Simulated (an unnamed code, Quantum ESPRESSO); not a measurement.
# Work function of W(100), 5 layers, one monolayer of Si on top sites, part 5 of 7

Aim: the work function of each face of W(100), 5 layers, one monolayer of Si on top sites, and how it moves with functional, pseudopotentials and boundary condition.

Quantum ESPRESSO 7.5; plane-wave DFT, PBE, GBRV ultrasoft pseudopotentials; geometry and cross-check by the unnamed code with PAW datasets.

So far. Step 9 (Self-consistent run: LDA, PseudoDojo norm-conserving): The upper face goes from 5.220 eV (PBE, GBRV) to 5.357 eV, a change of +0.138 eV. Step 10 (SCF with pw.x: PW91, GBRV ultrasoft): The upper face goes from 5.220 eV (PBE, GBRV) to 5.240 eV, a change of +0.020 eV.

## 11. Self-consistent run: vdW-DF-cx, GBRV ultrasoft

Level of this step: plane-wave DFT, vdW-DF-cx, GBRV ultrasoft pseudopotentials made under PBE (Quantum ESPRESSO 7.5). input_dft overrides the functional of the files.

Contents of gbrv-vdw-df-cx.in:

```
&control
  prefix = 'gbrv-vdw-df-cx'
  outdir = './out'
  pseudo_dir = './pseudo'
  calculation = 'scf'
  tprnfor = .true.
/
&system
  ibrav = 0
  nat = 6
  ntyp = 2
  ecutwfc = 40
  ecutrho = 200
  input_dft = 'vdw-df-cx'
  occupations = 'smearing'
  smearing = 'mv'
  degauss = 0.02
  assume_isolated = 'esm'
  esm_bc = 'bc1'
/
&electrons
  conv_thr = 1e-07
  mixing_beta = 0.4
  electron_maxstep = 120
  mixing_mode = 'local-TF'
/
ATOMIC_SPECIES
  W   183.8400  w_pbe_v1.2.uspp.F.UPF
  Si  28.0850  si_pbe_v1.uspp.F.UPF
CELL_PARAMETERS angstrom
  3.16000000000000 0.00000000000000 0.00000000000000
  0.00000000000000 3.16000000000000 0.00000000000000
  0.00000000000000 0.00000000000000 25.32000000000000
ATOMIC_POSITIONS crystal
  W   0.000000000000 0.000000000000 -0.172733097252
  W   0.500000000000 0.500000000000 -0.110331833452
  W   0.000000000000 0.000000000000 -0.047930569552
  W   0.500000000000 0.500000000000 0.016679539098
  W   -0.000000000000 -0.000000000000 0.076410084878
  Si  -0.000000000000 -0.000000000000 0.172733097252
K_POINTS automatic
  8 8 1 0 0 0
```

On the command line:

```console
$ OMP_NUM_THREADS=1 mpirun -n 4 pw.x -nk 4 -in gbrv-vdw-df-cx.in > gbrv-vdw-df-cx.out
```

The log of the run:

```text
[banner, memory and clock lines left out]
Program PWSCF v.7.5 starts
[citation notice left out]

[...]
Message from routine setup:
[...]
bravais-lattice index     =            0
     lattice parameter (alat)  =       5.9715  a.u.
     unit-cell volume          =    1706.2178 (a.u.)^3
     number of atoms/cell      =            6
     number of atomic types    =            2
     number of electrons       =        74.00
     number of Kohn-Sham states=           44
     kinetic-energy cutoff     =      40.0000  Ry
     charge density cutoff     =     200.0000  Ry
     scf convergence threshold =      1.0E-07
     mixing beta               =       0.4000
     number of iterations used =            8  local-TF  mixing
     Exchange-correlation= VDW-DF-CX
                           (   1   4  27   0   1   0   0)

     Effective Screening Medium Method
     Boundary Conditions: Vacuum-Slab-Vacuum
     total charge in unit cell        =   0.0000
     grid points for fit at edges     =        4

[...]
PseudoPot. # 1 for W  read from file:
     ./pseudo/w_pbe_v1.2.uspp.F.UPF
     Pseudo is Ultrasoft + core correction, Zval = 14.0
     Generated by new atomic code, or converted to UPF format
     Using radial grid of  923 points,  8 beta functions with:
                l(1) =   0
                l(2) =   0
                l(3) =   0
                l(4) =   1
                l(5) =   1
                l(6) =   2
                l(7) =   2
                l(8) =   3
     Q(r) pseudized with  6 coefficients,  rinner =    1.350   1.350   1.350
                                                       1.350   1.350   1.350
                                                       1.350

     PseudoPot. # 2 for Si read from file:
     ./pseudo/si_pbe_v1.uspp.F.UPF
     Pseudo is Ultrasoft + core correction, Zval =  4.0
     Generated by new atomic code, or converted to UPF format
     Using radial grid of  899 points,  6 beta functions with:
                l(1) =   0
                l(2) =   0
                l(3) =   1
                l(4) =   1
                l(5) =   2
                l(6) =   2
     Q(r) pseudized with  8 coefficients,  rinner =    0.900   0.900   0.900
                                                       0.900   0.900

     atomic species   valence    mass     pseudopotential
     W                14.00   183.84000     W ( 1.00)
     Si                4.00    28.08500     Si( 1.00)

      8 Sym. Ops. (no inversion) found

[...]
number of k points=    15  Marzari-Vanderbilt smearing, width (Ry)=  0.0200
[...]
Dense  grid:    81503 G-vectors     FFT dimensions: (  27,  27, 216)

     Smooth grid:    57953 G-vectors     FFT dimensions: (  25,  25, 200)

     Initial potential from superposition of free atoms

     starting charge      73.4976, renormalised to      74.0000

     negative rho (up, down):  3.179E-01 0.000E+00

     %%%%%%%%%%%%%%%%%%%%%%%%%%%%%%%%%%%%%%%%%%%%%%%%%%%%%%%%%%%%%%%%%%%%%%%%
     %                                                                      %
     % You are using vdW-DF, which was implemented by the Thonhauser group. %
     % possible and the two reviews that describe the various versions:     %
     %                                                                      %
     %                                                                      %
     % If you are calculating stress with vdW-DF, please also cite:         %
     %                                                                      %
     %                                                                      %
     %%%%%%%%%%%%%%%%%%%%%%%%%%%%%%%%%%%%%%%%%%%%%%%%%%%%%%%%%%%%%%%%%%%%%%%%

     %%%%%%%%%%%%%%%%%%%%%%%%%%%%%%%%%%%%%%%%%%%%%%%%%%%%%%%%%%%%%%%%%%%%%%%%
     %                                                                      %
     %  vdW-DF NEWS:                                                        %
     %                                                                      %
     %  * vdW-DF3 is now available. DOI: 10.1021/acs.jctc.0c00471           %
     %    use with input_dft = 'vdW-DF3-opt1' or 'vdW-DF3-opt2'             %
     %                                                                      %
     %  * Unscreened and range-separated hybrid vdW-DF-cx functionals       %
     %    DOI: 10.1063/1.4986522 and 10.1088/1361-648X/ac2ad2               %
     %    use with input_dft = 'vdW-DF-cx0'    and 'vdW-DF-ahcx'            %
     %  * Unscreened and range-separated hybrid vdW-DF2-b86r functionals    %
     %    DOI: 10.1063/1.4986522 and DOI: 10.1103/PhysRevX.12.041003        %
     %    use with input_dft = 'vdW-DF2-br0' and 'vdW-DF2-ahbr'             %
     %                                                                      %
     %%%%%%%%%%%%%%%%%%%%%%%%%%%%%%%%%%%%%%%%%%%%%%%%%%%%%%%%%%%%%%%%%%%%%%%%

     Starting wfcs are   69 randomized atomic wfcs

     Self-consistent Calculation

     iteration #  1     ecut=    40.00 Ry     beta= 0.40
     Davidson diagonalization with overlap
     ethr =  1.00E-02,  avg # of iterations =  1.3

     negative rho (up, down):  3.205E-01 0.000E+00

     total energy              =    -804.15034021 Ry
     estimated scf accuracy    <       8.79238481 Ry

     iteration #  2     ecut=    40.00 Ry     beta= 0.40
[...]
negative rho (up, down):  3.252E-01 0.000E+00

[...]
total energy              =    -804.09531517 Ry
     estimated scf accuracy    <       2.53693873 Ry

     iteration #  3     ecut=    40.00 Ry     beta= 0.40
[...]
negative rho (up, down):  3.292E-01 0.000E+00

[...]
total energy              =    -804.04123002 Ry
     estimated scf accuracy    <       0.69249150 Ry

     iteration #  4     ecut=    40.00 Ry     beta= 0.40
[...]
negative rho (up, down):  3.283E-01 0.000E+00

[...]
total energy              =    -804.20986978 Ry
     estimated scf accuracy    <       0.44558324 Ry

     iteration #  5     ecut=    40.00 Ry     beta= 0.40
[...]
negative rho (up, down):  3.287E-01 0.000E+00

[...]
total energy              =    -804.24571195 Ry
     estimated scf accuracy    <       0.48149996 Ry

     iteration #  6     ecut=    40.00 Ry     beta= 0.40
[...]
negative rho (up, down):  3.262E-01 0.000E+00

[...]
total energy              =    -804.19328769 Ry
     estimated scf accuracy    <       0.64954058 Ry

[...]
iteration # 36     ecut=    40.00 Ry     beta= 0.40
[...]
negative rho (up, down):  3.312E-01 0.000E+00

[...]
total energy              =    -804.23522969 Ry
     estimated scf accuracy    <       0.00000051 Ry

     iteration # 37     ecut=    40.00 Ry     beta= 0.40
[...]
negative rho (up, down):  3.311E-01 0.000E+00

[...]
total energy              =    -804.23530171 Ry
     estimated scf accuracy    <       0.00000041 Ry

     iteration # 38     ecut=    40.00 Ry     beta= 0.40
[...]
negative rho (up, down):  3.311E-01 0.000E+00

[...]
total energy              =    -804.23529945 Ry
     estimated scf accuracy    <       0.00000017 Ry

     iteration # 39     ecut=    40.00 Ry     beta= 0.40
[...]
negative rho (up, down):  3.311E-01 0.000E+00

[...]
End of self-consistent calculation

          k = 0.0000 0.0000 0.0000 (  7233 PWs)   bands (ev):

   -78.7216 -78.6742 -78.4704 -78.3274 -78.1835 -43.2453 -43.1649 -43.1649
   -43.1469 -42.8899 -42.8899 -42.8251 -42.6829 -42.6829 -42.5805 -42.4571
   -42.4571 -42.2675 -42.1750 -42.1750 -13.6750 -13.0108 -11.4467 -10.0428
    -9.9630  -9.4037  -8.8817  -8.7366  -7.1329  -6.5081  -5.8783  -5.8783
    -5.4683  -5.4148  -5.4148  -5.1178  -4.9042  -4.6403  -4.6403  -4.4618
    -3.1961  -3.0781  -3.0781  -2.9571

          k = 0.0000 0.1250 0.0000 (  7268 PWs)   bands (ev):

   -78.7159 -78.6722 -78.4733 -78.3215 -78.1878 -43.2804 -43.2640 -43.1359
   -43.0904 -42.9621 -42.8748 -42.7759 -42.7642 -42.6720 -42.5149 -42.4983
   -42.4772 -42.2467 -42.1975 -42.1896 -13.3651 -12.7742 -11.2214  -9.8719
    -9.6924  -9.2887  -8.8675  -8.4187  -7.1358  -6.4959  -6.2142  -6.1819
    -6.0770  -5.4900  -5.2153  -5.1545  -5.0684  -4.7446  -3.9666  -3.8835
    -3.7511  -3.6098  -2.9455  -2.2270

[...]
the Fermi energy is    -4.8395 ev

!    total energy              =    -804.23528281 Ry
     estimated scf accuracy    <       0.00000009 Ry
     smearing contrib. (-TS)   =       0.00288596 Ry
     internal energy E=F+TS    =    -804.23816877 Ry

     The total energy is F=E-TS. E is the sum of the following terms:
     one-electron contribution =   10580.64010259 Ry
     hartree contribution      =   -5317.22039783 Ry
     xc contribution           =    -209.21982346 Ry
     ewald contribution        =   -5858.43805008 Ry

     convergence has been achieved in  39 iterations

     negative rho (up, down):  3.311E-01 0.000E+00

     Forces acting on atoms (cartesian axes, Ry/au):

     atom    1 type  1   force =     0.00000000    0.00000000    0.06678515
     atom    2 type  1   force =     0.00000000    0.00000000   -0.04988001
     atom    3 type  1   force =     0.00000000    0.00000000    0.00193244
     atom    4 type  1   force =     0.00000000    0.00000000   -0.00000694
     atom    5 type  1   force =     0.00000000    0.00000000   -0.01215691
     atom    6 type  2   force =     0.00000000    0.00000000   -0.00605021

     Total force =     0.084477     Total SCF correction =     0.002448

[...]
```

Read from the output:

```
free energy                                                    : -10942.1785 eV
Fermi energy                                                   : -4.840 eV
vacuum line at the lower end of the cell, over the Fermi level : 4.387 eV
vacuum line at the upper end of the cell, over the Fermi level : 5.292 eV
```

The potential energy, planar mean oscillates, so the rows of the table below give means over windows of 1.64 Å about each position, cut where the curve ends. Its maxima inside the range that stand out by 2 % of the span (Å: eV): -3.6: -7.84, -2.0: -8.30, -0.3: -7.45, 1.2: -8.60, 3.3: 2.30. Its minima: -4.3: -10.1, -2.8: -10.6, -1.3: -10.5, 0.5: -10.4, 1.9: -10.1, 4.3: -9.25.

Electrostatic potential energy of an electron; zero at the Fermi level. Table of potential energy, planar mean by z; means over each step:

```csv
z (Å),"potential energy, planar mean (eV)"
-11.84,4.39
-10.20,4.39
-8.56,4.38
-6.92,4.11
-5.28,-2.30
-3.64,-9.11
-2.00,-9.50
-0.36,-8.96
1.28,-9.44
2.92,-1.82
4.56,-4.89
6.20,4.55
7.84,5.28
9.48,5.29
11.12,5.29
```

The upper face goes from 5.220 eV (PBE, GBRV) to 5.292 eV, a change of +0.072 eV.

## 12. Ground state: no dipole correction

What happens without any correction? The same slab is run as a plain periodic cell.

Level of this step: plane-wave DFT, PBE, GBRV ultrasoft pseudopotentials (Quantum ESPRESSO 7.5).

Contents of nodip.in:

```
&control
  prefix = 'nodip'
  outdir = './out'
  pseudo_dir = './pseudo'
  calculation = 'scf'
  tprnfor = .true.
/
&system
  ibrav = 0
  nat = 6
  ntyp = 2
  ecutwfc = 40
  ecutrho = 200
  occupations = 'smearing'
  smearing = 'mv'
  degauss = 0.02
/
&electrons
  conv_thr = 1e-07
  mixing_beta = 0.4
  electron_maxstep = 120
  mixing_mode = 'local-TF'
/
ATOMIC_SPECIES
  W   183.8400  w_pbe_v1.2.uspp.F.UPF
  Si  28.0850  si_pbe_v1.uspp.F.UPF
CELL_PARAMETERS angstrom
  3.16000000000000 0.00000000000000 0.00000000000000
  0.00000000000000 3.16000000000000 0.00000000000000
  0.00000000000000 0.00000000000000 25.32000000000000
ATOMIC_POSITIONS crystal
  W   0.000000000000 0.000000000000 0.327804107400
  W   0.500000000000 0.500000000000 0.390205371200
  W   0.000000000000 0.000000000000 0.452606635100
  W   0.500000000000 0.500000000000 0.517216743749
  W   -0.000000000000 -0.000000000000 0.576947289530
  Si  -0.000000000000 -0.000000000000 0.673270301903
K_POINTS automatic
  8 8 1 0 0 0
```

On the command line:

```console
$ OMP_NUM_THREADS=1 mpirun -n 4 pw.x -nk 4 -in nodip.in > nodip.out
```

The log of the run:

```text
[banner, memory and clock lines left out]
Program PWSCF v.7.5 starts
[citation notice left out]

[...]
Message from routine setup:
[...]
bravais-lattice index     =            0
     lattice parameter (alat)  =       5.9715  a.u.
     unit-cell volume          =    1706.2178 (a.u.)^3
     number of atoms/cell      =            6
     number of atomic types    =            2
     number of electrons       =        74.00
     number of Kohn-Sham states=           44
     kinetic-energy cutoff     =      40.0000  Ry
     charge density cutoff     =     200.0000  Ry
     scf convergence threshold =      1.0E-07
     mixing beta               =       0.4000
     number of iterations used =            8  local-TF  mixing
     Exchange-correlation= SLA  PW   PBE  PBE
                           (   1   4   3   4   0   0   0)

[...]
PseudoPot. # 1 for W  read from file:
     ./pseudo/w_pbe_v1.2.uspp.F.UPF
     Pseudo is Ultrasoft + core correction, Zval = 14.0
     Generated by new atomic code, or converted to UPF format
     Using radial grid of  923 points,  8 beta functions with:
                l(1) =   0
                l(2) =   0
                l(3) =   0
                l(4) =   1
                l(5) =   1
                l(6) =   2
                l(7) =   2
                l(8) =   3
     Q(r) pseudized with  6 coefficients,  rinner =    1.350   1.350   1.350
                                                       1.350   1.350   1.350
                                                       1.350

     PseudoPot. # 2 for Si read from file:
     ./pseudo/si_pbe_v1.uspp.F.UPF
     Pseudo is Ultrasoft + core correction, Zval =  4.0
     Generated by new atomic code, or converted to UPF format
     Using radial grid of  899 points,  6 beta functions with:
                l(1) =   0
                l(2) =   0
                l(3) =   1
                l(4) =   1
                l(5) =   2
                l(6) =   2
     Q(r) pseudized with  8 coefficients,  rinner =    0.900   0.900   0.900
                                                       0.900   0.900

     atomic species   valence    mass     pseudopotential
     W                14.00   183.84000     W ( 1.00)
     Si                4.00    28.08500     Si( 1.00)

      8 Sym. Ops. (no inversion) found

[...]
number of k points=    15  Marzari-Vanderbilt smearing, width (Ry)=  0.0200
[...]
Dense  grid:    81503 G-vectors     FFT dimensions: (  27,  27, 216)

     Smooth grid:    57953 G-vectors     FFT dimensions: (  25,  25, 200)

     Initial potential from superposition of free atoms

     starting charge      73.4976, renormalised to      74.0000

     negative rho (up, down):  3.186E-01 0.000E+00
     Starting wfcs are   69 randomized atomic wfcs

     Self-consistent Calculation

     iteration #  1     ecut=    40.00 Ry     beta= 0.40
     Davidson diagonalization with overlap
     ethr =  1.00E-02,  avg # of iterations =  2.0

     negative rho (up, down):  3.192E-01 0.000E+00

     total energy              =    -804.96153599 Ry
     estimated scf accuracy    <       4.16056112 Ry

     iteration #  2     ecut=    40.00 Ry     beta= 0.40
[...]
negative rho (up, down):  3.220E-01 0.000E+00

[...]
total energy              =    -804.79684047 Ry
     estimated scf accuracy    <       1.64823579 Ry

     iteration #  3     ecut=    40.00 Ry     beta= 0.40
[...]
negative rho (up, down):  3.241E-01 0.000E+00

[...]
total energy              =    -804.87009018 Ry
     estimated scf accuracy    <       0.11623957 Ry

     iteration #  4     ecut=    40.00 Ry     beta= 0.40
[...]
negative rho (up, down):  3.258E-01 0.000E+00

[...]
total energy              =    -804.87254096 Ry
     estimated scf accuracy    <       0.07849178 Ry

     iteration #  5     ecut=    40.00 Ry     beta= 0.40
[...]
negative rho (up, down):  3.277E-01 0.000E+00

[...]
total energy              =    -804.87668077 Ry
     estimated scf accuracy    <       0.12560082 Ry

     iteration #  6     ecut=    40.00 Ry     beta= 0.40
[...]
negative rho (up, down):  3.299E-01 0.000E+00

[...]
total energy              =    -804.87932855 Ry
     estimated scf accuracy    <       0.02266496 Ry

[...]
iteration # 15     ecut=    40.00 Ry     beta= 0.40
[...]
negative rho (up, down):  3.302E-01 0.000E+00

[...]
total energy              =    -804.87723433 Ry
     estimated scf accuracy    <       0.00000218 Ry

     iteration # 16     ecut=    40.00 Ry     beta= 0.40
[...]
negative rho (up, down):  3.302E-01 0.000E+00

[...]
total energy              =    -804.87723465 Ry
     estimated scf accuracy    <       0.00000168 Ry

     iteration # 17     ecut=    40.00 Ry     beta= 0.40
[...]
negative rho (up, down):  3.302E-01 0.000E+00

[...]
total energy              =    -804.87723481 Ry
     estimated scf accuracy    <       0.00000038 Ry

     iteration # 18     ecut=    40.00 Ry     beta= 0.40
[...]
negative rho (up, down):  3.302E-01 0.000E+00

[...]
End of self-consistent calculation

          k = 0.0000 0.0000 0.0000 (  7233 PWs)   bands (ev):

   -69.3359 -69.2915 -69.0851 -68.9398 -68.7992 -33.7635 -33.6813 -33.6813
   -33.6716 -33.4114 -33.4114 -33.3428 -33.2047 -33.2047 -33.1036 -32.9819
   -32.9819 -32.7896 -32.6992 -32.6992  -4.1416  -3.4624  -1.9219  -0.4695
    -0.4033   0.1355   0.6908   0.8215   2.4425   3.0482   3.7164   3.7164
     4.1302   4.1698   4.1698   4.4663   4.6810   4.9377   4.9377   5.1327
     6.4003   6.4995   6.4995   6.6345

          k = 0.0000 0.1250 0.0000 (  7268 PWs)   bands (ev):

   -69.3302 -69.2895 -69.0879 -68.9340 -68.8035 -33.7996 -33.7798 -33.6527
   -33.6137 -33.4824 -33.3968 -33.2966 -33.2835 -33.1935 -33.0393 -33.0225
   -33.0018 -32.7687 -32.7216 -32.7138  -3.8284  -3.2290  -1.6958  -0.3055
    -0.1310   0.2584   0.7003   1.1423   2.4341   3.0663   3.3787   3.4090
     3.5056   4.0873   4.3716   4.4347   4.5157   4.8391   5.6192   5.6990
     5.8364   5.9739   6.6476   7.3287

[...]
the Fermi energy is     4.7277 ev

!    total energy              =    -804.87723479 Ry
     estimated scf accuracy    <       0.00000008 Ry
     smearing contrib. (-TS)   =       0.00310771 Ry
     internal energy E=F+TS    =    -804.88034250 Ry

     The total energy is F=E-TS. E is the sum of the following terms:
     one-electron contribution =   -6684.29287868 Ry
     hartree contribution      =    3340.99449114 Ry
     xc contribution           =    -209.94402358 Ry
     ewald contribution        =    2748.36206862 Ry

     convergence has been achieved in  18 iterations

     negative rho (up, down):  3.302E-01 0.000E+00

     Forces acting on atoms (cartesian axes, Ry/au):

     atom    1 type  1   force =     0.00000000    0.00000000    0.05196237
     atom    2 type  1   force =     0.00000000    0.00000000   -0.05376262
     atom    3 type  1   force =     0.00000000    0.00000000    0.00255620
     atom    4 type  1   force =     0.00000000    0.00000000    0.00044670
     atom    5 type  1   force =     0.00000000    0.00000000    0.00000424
     atom    6 type  2   force =     0.00000000    0.00000000   -0.00120689

     Total force =     0.074824     Total SCF correction =     0.001072

[...]
```

## 13. Electrostatic potential

Contents of nodip.pot.in:

```
&inputpp
  prefix = 'nodip'
  outdir = './out'
  filplot = 'nodip.pot.dat'
  plot_num = 11
/
```

On the command line:

```console
$ OMP_NUM_THREADS=1 mpirun -n 4 pp.x -in nodip.pot.in > nodip.pot.out
```

The potential energy, planar mean oscillates, so the rows of the table below give means over windows of 1.58 Å about each position, cut where the curve ends. Its maxima inside the range that stand out by 2 % of the span (Å: eV): 9.1: -8.00, 10.7: -8.47, 12.3: -7.61, 13.8: -8.77, 15.9: 2.24, 19.8: 5.09. Its minima: 8.3: -10.2, 10.0: -10.7, 11.5: -10.7, 13.1: -10.5, 14.5: -10.2, 17.1: -9.24.

Electrostatic potential energy of an electron; zero at the Fermi level. Table of potential energy, planar mean by z; means over each step:

```csv
z (Å),"potential energy, planar mean (eV)"
0.79,4.63
2.37,4.51
3.95,4.38
5.53,4.12
7.11,-0.176
8.69,-9.00
10.27,-9.56
11.85,-9.19
13.43,-9.56
15.01,-5.93
16.59,-3.83
18.17,1.51
19.75,5.05
21.33,5.00
22.91,4.88
24.49,4.76
```

The vacuum now slopes by 77 meV/Å: the images' field stands in it, and it also polarises the slab.

(Continued in part 6 of 7.)

[Logs are printed without paths, hosts, clocks, repeated set-up lines and the standing remarks that a program may print on its own settings, such as how far it seeks lower states.]

[Hosts, paths, dates, database ids (printed as entryN), source tags and the programs' standing remarks are cut or masked in the printed files.]

[Maps of the electrostatic potential energy from the unnamed code leave out the sawtooth potential of an applied field or a dipole correction, so their vacuum need not be flat; planar profiles and work functions include it.]
